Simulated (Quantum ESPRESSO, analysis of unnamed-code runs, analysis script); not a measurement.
**Te_N in AlN (P6_3mc): levels at two cutoffs (Quantum ESPRESSO)**

Aim: the levels and formation energies of Te_N in AlN (P6_3mc), first at a low plane-wave cutoff, which gives cheap structures, then at a higher one. The model is a cell of 72 host atoms with 1 N taken out and 1 Te put in.

Program: Quantum ESPRESSO 7.5. Level of theory: two cutoffs on one cell. Results are calculated unless marked as measured.

**1. Set-up**

The cell holds 72 atoms: 36 Al, 35 N and 1 Te. Its edges and angles: a = 9.345 Å, b = 9.345 Å, c = 9.978 Å, α = 90.0°, β = 90.0°, γ = 120.0°. It derives from AlN (space group P6_3mc). Nearest the centre at fractional (0.556, 0.444, 0.440): Te35 at 0.00 Å, Al58 at 1.89 Å, Al26 at 1.89 Å, Al34 at 1.89 Å, Al33 at 1.90 Å, N64 at 3.08 Å, N60 at 3.08 Å, N32 at 3.08 Å.

Coordinates:

```xyz
72
Lattice="9.3450 0.0000 0.0000 -4.6725 8.0930 0.0000 0.0000 0.0000 9.9778" Properties=species:S:1:pos:R:3 pbc="T T T"
Al    1.5575    0.8992    2.4901
Al    0.0000    1.7984    4.9845
N     1.5575    0.8992    4.3946
N     0.0000    1.7984    1.9002
Al    1.5575    0.8992    7.4790
Al    0.0000    1.7984    9.9734
N     1.5575    0.8992    9.3835
N     0.0000    1.7984    6.8891
Al    0.0000    3.5969    2.4901
Al   -1.5575    4.4961    4.9845
N     0.0000    3.5969    4.3946
N    -1.5575    4.4961    1.9002
Al    0.0000    3.5969    7.4790
Al   -1.5575    4.4961    9.9734
N     0.0000    3.5969    9.3835
N    -1.5575    4.4961    6.8891
Al   -1.5575    6.2945    2.4901
Al   -3.1150    7.1938    4.9845
N    -1.5575    6.2945    4.3946
N    -3.1150    7.1938    1.9002
Al   -1.5575    6.2945    7.4790
Al   -3.1150    7.1938    9.9734
N    -1.5575    6.2945    9.3835
N    -3.1150    7.1938    6.8891
Al    4.6725    0.8992    2.4901
Al    3.1150    1.7984    4.9845
N     4.6725    0.8992    4.3946
N     3.1150    1.7984    1.9002
Al    4.6725    0.8992    7.4790
Al    3.1150    1.7984    9.9734
N     4.6725    0.8992    9.3835
N     3.1150    1.7984    6.8891
Al    3.1150    3.5969    2.4901
Al    1.5575    4.4961    4.9845
Te    3.1150    3.5969    4.3946
N     1.5575    4.4961    1.9002
Al    3.1150    3.5969    7.4790
Al    1.5575    4.4961    9.9734
N     3.1150    3.5969    9.3835
N     1.5575    4.4961    6.8891
Al    1.5575    6.2945    2.4901
Al    0.0000    7.1938    4.9845
N     1.5575    6.2945    4.3946
N     0.0000    7.1938    1.9002
Al    1.5575    6.2945    7.4790
Al    0.0000    7.1938    9.9734
N     1.5575    6.2945    9.3835
N     0.0000    7.1938    6.8891
Al    7.7875    0.8992    2.4901
Al    6.2300    1.7984    4.9845
N     7.7875    0.8992    4.3946
N     6.2300    1.7984    1.9002
Al    7.7875    0.8992    7.4790
Al    6.2300    1.7984    9.9734
N     7.7875    0.8992    9.3835
N     6.2300    1.7984    6.8891
Al    6.2300    3.5969    2.4901
Al    4.6725    4.4961    4.9845
N     6.2300    3.5969    4.3946
N     4.6725    4.4961    1.9002
Al    6.2300    3.5969    7.4790
Al    4.6725    4.4961    9.9734
N     6.2300    3.5969    9.3835
N     4.6725    4.4961    6.8891
Al    4.6725    6.2945    2.4901
Al    3.1150    7.1938    4.9845
N     4.6725    6.2945    4.3946
N     3.1150    7.1938    1.9002
Al    4.6725    6.2945    7.4790
Al    3.1150    7.1938    9.9734
N     4.6725    6.2945    9.3835
N     3.1150    7.1938    6.8891
```

Screening for the image-charge correction: ε∞ = (4.51, 4.51, 4.73) along x, y and z, ε0 = (8.19, 8.19, 9.69) along x, y and z, from a response run on this crystal (DFPT, PBEsol, ph.x of Quantum ESPRESSO) at that run's own cell.

The cell's shortest repeat is 9.3 Å.

**2. The charge states at 27 Ry**

Each charge needs its own total energy at its own relaxed structure. The atoms start from small random displacements, which break the symmetry of the ideal sites. A uniform background keeps charged cells neutral.

Method: Quantum ESPRESSO plane-wave DFT, PBEsol, GBRV 1.5 PBEsol potentials. One state in full; the table below says how the others differ.

Input file pw.in:

```
&CONTROL
  calculation = 'relax'
  prefix = 'pwscf'
  outdir = './tmp'
  pseudo_dir = './pseudo'
  tprnfor = .true.
  disk_io = 'low'
  nstep = 70
  forc_conv_thr = 0.00097
  etot_conv_thr = 0.0001
/
&SYSTEM
  ibrav = 0
  nat = 72
  ntyp = 3
  ecutwfc = 27
  ecutrho = 216
  nbnd = 148
  occupations = 'fixed'
  tot_charge = 1
  nosym = .true.
/
&ELECTRONS
  conv_thr = 7d-08
  electron_maxstep = 100
  mixing_beta = 0.5
/
&IONS
  ion_dynamics = 'bfgs'
/
ATOMIC_SPECIES
Al    26.9815 al_pbesol_v1.uspp.F.UPF
N     14.0070 n_pbesol_v1.2.uspp.F.UPF
Te   127.6000 te_pbesol_v1.uspp.F.UPF
CELL_PARAMETERS angstrom
   9.3449669904   -0.0000000009    0.0000000000
  -4.6724836455    8.0929788936    0.0000000000
   0.0000000000    0.0000000000    9.9778323648
ATOMIC_POSITIONS crystal
Al     0.2252317430    0.1163455483    0.2521972058
Al     0.1055914701    0.2173976371    0.5007133539
N      0.2262237271    0.1168619725    0.4389421207
[... 22 atom lines left out ...]
Al     0.4461896362    0.2189859815    0.5024415047
N      0.5568472521    0.1163670039    0.4427568867
N      0.4438009744    0.2269031223    0.1887402694
[... 3 atom lines left out ...]
N      0.4442887789    0.2184280298    0.6868364053
Al     0.5582449808    0.4501321750    0.2476094088
Al     0.4451454480    0.5525642194    0.5034326881
Te     0.5603780486    0.4496347729    0.4386966211
[... 22 atom lines left out ...]
Al     0.7788942659    0.5535687925    0.4952468736
N      0.8880756143    0.4493230081    0.4408561301
N      0.7751935229    0.5494419571    0.1910106173
[... 3 atom lines left out ...]
N      0.7804192923    0.5525301341    0.6884513438
[... 7 atom lines left out ...]
N      0.7722258195    0.8877611282    0.6888740721
K_POINTS crystal
1
0.25 0.25 0.25 1.0
```

Input file pp_potential.in:

```
&INPUTPP
  prefix = 'pwscf'
  outdir = './tmp'
  filplot = 'potential.dat'
  plot_num = 11
/
&PLOT
  nfile = 1
  filepp(1) = 'potential.dat'
  iflag = 3
  output_format = 6
  fileout = 'potential.cube'
/
```

Started as:

```console
$ OMP_NUM_THREADS=1 mpirun -n 2 pw.x -in pw.in > pw.out
$ OMP_NUM_THREADS=1 mpirun -n 2 pp.x -in pp_potential.in > pp_potential.out
```

Log:

```text
[shortened: banners, details of potentials and solvers, and blank lines are left out]
     bravais-lattice index     =            0
     lattice parameter (alat)  =      17.6594  a.u.
     unit-cell volume          =    5092.3587 (a.u.)^3
     number of atoms/cell      =           72
     number of atomic types    =            3
     number of electrons       =       288.00
     number of Kohn-Sham states=          148
     kinetic-energy cutoff     =      27.0000  Ry
     charge density cutoff     =     216.0000  Ry
     scf convergence threshold =      7.0E-08
     mixing beta               =       0.5000
     number of iterations used =            8  plain     mixing
     energy convergence thresh.=      1.0E-04
     force convergence thresh. =      9.7E-04
     Exchange-correlation= SLA  PW   PSX  PSC
                           (   1   4  10   8   0   0   0)
     nstep                     =           70
     crystal axes: (cart. coord. in units of alat)
               a(1) = (   1.000000  -0.000000   0.000000 )
[...]
total energy              =    -976.92042419 Ry
     estimated scf accuracy    <          1.7E-09 Ry
     iteration #  6     ecut=    27.00 Ry     beta= 0.50
[...]
k = 0.2500 0.4330 0.2341 ( 12071 PWs)   bands (ev):
    -7.7384  -7.4527  -7.3798  -7.2365  -6.9704  -6.9366  -6.5944  -6.5456
[...]
highest occupied, lowest unoccupied level (ev):     7.7577   11.8715
!    total energy              =    -976.92042419 Ry
     estimated scf accuracy    <          1.6E-10 Ry
[...]
convergence has been achieved in   6 iterations
     Forces acting on atoms (cartesian axes, Ry/au):
     atom    1 type  1   force =    -0.00012468   -0.00020971   -0.00002130
[...]
Total force =     0.001932     Total SCF correction =     0.000026
[...]
bfgs converged in  18 scf cycles and  17 bfgs steps
[...]
End of BFGS Geometry Optimization
     Final energy             =    -976.9204241948 Ry
[...]
ATOMIC_POSITIONS (crystal)
Al               0.2243603334        0.1122308372        0.2483420280
[...]
JOB DONE.
```

Wall time 12 min (2 MPI ranks of Arm Neoverse V2, shared host); peak memory 0.99 GiB; 24 min of CPU time.

The runs, on 2 MPI ranks of Arm Neoverse V2, shared host:

| charge | moment held (μB) | k-points | occupations | outcome | force calls | largest force component (eV/Å) | time |
| --- | --- | --- | --- | --- | --- | --- | --- |
| +1 | no spin | one point at (¼, ¼, ¼) | fixed | converged | 18 | 0.011 | 12 min |
| 0 | 1 | one point at (¼, ¼, ¼) | fixed | converged | 18 | 0.024 | 28 min |

**3. The charge states at 40 Ry**

Each charge needs its own total energy at its own relaxed structure. These runs start from structures relaxed at a lower cutoff in the same cell. A uniform background keeps charged cells neutral.

Method: Quantum ESPRESSO plane-wave DFT, PBEsol, GBRV 1.5 PBEsol potentials. One state in full; the table below says how the others differ.

Input file pw.in:

```
&CONTROL
  calculation = 'relax'
  prefix = 'pwscf'
  outdir = './tmp'
  pseudo_dir = './pseudo'
  tprnfor = .true.
  disk_io = 'low'
  nstep = 70
  forc_conv_thr = 0.00097
  etot_conv_thr = 0.0001
/
&SYSTEM
  ibrav = 0
  nat = 72
  ntyp = 3
  ecutwfc = 40
  ecutrho = 324
  nbnd = 148
  occupations = 'fixed'
  tot_charge = 1
  nosym = .true.
/
&ELECTRONS
  conv_thr = 7d-08
  electron_maxstep = 100
  mixing_beta = 0.5
/
&IONS
  ion_dynamics = 'bfgs'
/
ATOMIC_SPECIES
Al    26.9815 al_pbesol_v1.uspp.F.UPF
N     14.0070 n_pbesol_v1.2.uspp.F.UPF
Te   127.6000 te_pbesol_v1.uspp.F.UPF
CELL_PARAMETERS angstrom
   9.3449669907   -0.0000000009    0.0000000000
  -4.6724836458    8.0929788935    0.0000000000
   0.0000000000    0.0000000000    9.9778323650
ATOMIC_POSITIONS angstrom
Al     1.5722431585    0.9082817966    2.4779151246
Al    -0.0036211120    1.8025784006    4.9825012186
N      1.5305483452    0.8609374806    4.3932567154
[... 7 atom lines left out ...]
N     -0.0545183210    3.6075528586    4.3954493046
[... 14 atom lines left out ...]
Al     3.1121313773    1.4247194494    5.1821726242
N      4.6907288511    0.8593171754    4.3960417468
[... 5 atom lines left out ...]
Al     3.1169457552    3.6021888302    1.7354533982
Al     1.2307834262    4.6909499331    5.1816680696
Te     3.1152568304    3.6028911735    4.2128565626
[... 1 atom line left out ...]
Al     3.1152192843    3.6023864033    7.4911509207
[... 5 atom lines left out ...]
N      1.5255263568    6.3457465369    4.3951811162
[... 14 atom lines left out ...]
Al     4.9999353135    4.6939243677    5.1819598991
N      6.2792903893    3.6098125321    4.3953314794
[... 7 atom lines left out ...]
N      4.6970365598    6.3458779065    4.3933029315
[... 4 atom lines left out ...]
N      3.1173218935    7.2021738235    6.8826542660
K_POINTS crystal
1
0.25 0.25 0.25 1.0
```

pp_potential.in is that of step 2.

Log:

```text
[shortened: banners, details of potentials and solvers, and blank lines are left out]
[banner, memory and clock lines left out]
     bravais-lattice index     =            0
     lattice parameter (alat)  =      17.6594  a.u.
     unit-cell volume          =    5092.3587 (a.u.)^3
     number of atoms/cell      =           72
     number of atomic types    =            3
     number of electrons       =       288.00
     number of Kohn-Sham states=          148
     kinetic-energy cutoff     =      40.0000  Ry
     charge density cutoff     =     324.0000  Ry
     scf convergence threshold =      7.0E-08
     mixing beta               =       0.5000
     number of iterations used =            8  plain     mixing
     energy convergence thresh.=      1.0E-04
     force convergence thresh. =      9.7E-04
     Exchange-correlation= SLA  PW   PSX  PSC
                           (   1   4  10   8   0   0   0)
     nstep                     =           70
     crystal axes: (cart. coord. in units of alat)
[...]
iteration #  2     ecut=    40.00 Ry     beta= 0.50
[...]
total energy              =    -977.56192314 Ry
     estimated scf accuracy    <       0.00000012 Ry
     iteration # 12     ecut=    40.00 Ry     beta= 0.50
[...]
k = 0.2500 0.4330 0.2341 ( 21770 PWs)   bands (ev):
    -7.7116  -7.4247  -7.3517  -7.2083  -6.9409  -6.9068  -6.5627  -6.5138
[...]
highest occupied, lowest unoccupied level (ev):     7.7502   11.8691
!    total energy              =    -977.56192316 Ry
     estimated scf accuracy    <          7.7E-09 Ry
[...]
convergence has been achieved in  12 iterations
     Forces acting on atoms (cartesian axes, Ry/au):
     atom    1 type  1   force =    -0.00012606   -0.00019475   -0.00005862
[...]
Total force =     0.004224     Total SCF correction =     0.000142
[...]
bfgs converged in   1 scf cycles and   0 bfgs steps
[...]
End of BFGS Geometry Optimization
     Final energy             =    -977.5619231583 Ry
[...]
ATOMIC_POSITIONS (angstrom)
Al               1.5722431585        0.9082817966        2.4779151246
```

It took 2 min on 2 MPI ranks; peak memory 1.7 GiB.

The runs, on 2 MPI ranks of Arm Neoverse V2, shared host:

| charge | moment held (μB) | k-points | occupations | outcome | force calls | largest force component (eV/Å) | time |
| --- | --- | --- | --- | --- | --- | --- | --- |
| +1 | no spin | one point at (¼, ¼, ¼) | fixed | converged | 1 | 0.025 | 2 min |
| 0 | 1 | one point at (¼, ¼, ¼) | fixed | converged | 3 | 0.018 | 7.8 min |

**4. Corrections**

A charged cell interacts with its periodic copies and the background. The energy of a point charge, screened by the host's static dielectric constant, removes the leading part. The potential at far atoms (Gaussian weight of 0.7 Å), less the host's and less the model's, gives a shift, which enters times the charge. Each cutoff has its own host run, band edges and elemental references.

The cutoff of 27 Ry, by state, in eV:

| charge | moment (μB) | energy over the host, electrons at the valence top | point-charge term | shift at far sites | its spread | correction |
| --- | --- | --- | --- | --- | --- | --- |
| 0 | 1 | -77.357 | 0.000 | 0.167 | 0.130 | 0.000 |
| +1 | 0 | -81.792 | 0.261 | 0.110 | 0.120 | 0.371 |

The cutoff of 40 Ry, by state, in eV:

| charge | moment (μB) | energy over the host, electrons at the valence top | point-charge term | shift at far sites | its spread | correction |
| --- | --- | --- | --- | --- | --- | --- |
| 0 | 1 | -77.089 | 0.000 | 0.166 | 0.131 | 0.000 |
| +1 | 0 | -81.536 | 0.261 | 0.110 | 0.121 | 0.371 |

**5. Side by side**

Gap and levels in eV, each from its own valence top; in brackets without the correction:

| cutoff | gap | (+1/0) |
| --- | --- | --- |
| 27 Ry | 4.038 | 4.064 (4.435) |
| 40 Ry | 4.075 | 4.076 (4.447) |

Formation energies in eV, Fermi level at the valence top, the exchanged atoms taken from or given to their elements:

| charge | 27 Ry | 40 Ry | difference |
| --- | --- | --- | --- |
| +1 | 5.210 | 5.199 | -0.011 |
| 0 | 9.273 | 9.275 | 0.002 |

**6. Results**

```
difference in the gap                    : 0.037 eV
largest difference in a level            : 0.012 eV
largest difference in a formation energy : 0.011 eV
```

What this shows: The corrected levels differ by at most 0.012 eV, the gaps by 0.037 eV and the formation energies by 0.011 eV. The cutoff of 27 Ry gives no stable level inside the gap between charges 0 and +1, with (+1/0) at 4.06 (just past the conduction bottom) eV from the valence top, in a gap of 4.04 eV (charges 0 to +1 were run). The cutoff of 40 Ry gives no stable level inside the gap between charges 0 and +1, with (+1/0) at 4.08 (just past the conduction bottom) eV from the valence top, in a gap of 4.08 eV (charges 0 to +1 were run). From the first structures the second relaxations gained under 0.001 eV. The remarks that follow take the numbers of the cutoff of 40 Ry. Of the steps between neighbouring charges, (+1/0) (4.08 eV) lies outside the gap. Where such a step puts a carrier into a host band, it costs more at these k-points than at the band edge (no band-filling term is applied), and its value means little; where the carrier stays bound, the too small gap or a large relaxation puts the step outside. (+1/0) lies within 0.15 eV of a band edge, inside the error of the method. At this k-point the host supercell misses the unit cell's energy on a dense mesh by 0.016 eV an atom, so the levels may move on a mesh. At charge +1, the highest that was run, a filled one-electron level stands about 0.6 eV above the valence top, so further levels may lie in the gap at charges that weren't run. The potential shift scatters over the far sites; times the charge that is up to 0.12 eV, a measure of how far the corrections hold. The foreign element is taken from its own standard phase; compounds that it forms with the host's elements would lower its chemical potential, for oxides and fluorides by several eV, and raise these energies as much. The elemental reference is the N2 molecule, taken at 0 K, with no correction of the binding and no zero-point energy. Core time for the states listed: 80 min with the cutoff of 27 Ry, from displaced ideal sites, 19 min with the cutoff of 40 Ry from relaxed ones, on shared hosts. Two cutoffs alone don't show that the higher one is converged. Keep in mind: one k-point off the zone centre stands for the whole zone; PBEsol makes the gap too small and tends to spread out bound carriers; spin–orbit coupling, which can matter with heavy atoms, is left out.

[Logs are printed without paths, hosts, clocks, repeated set-up lines and the standing remarks that a program may print on its own settings, such as how far it seeks lower states.]

[Hosts, paths, dates, database ids (printed as entryN), source tags and the programs' standing remarks are cut or masked in the printed files.]

[Where a table of states has a column of steps, it counts the stored structures, which are thinned; the runs took as many ionic steps or more.]

[For some hosts the program warned that the k-mesh of the response run may be too coarse for force constants and the static dielectric constant; such warnings are not shown here.]
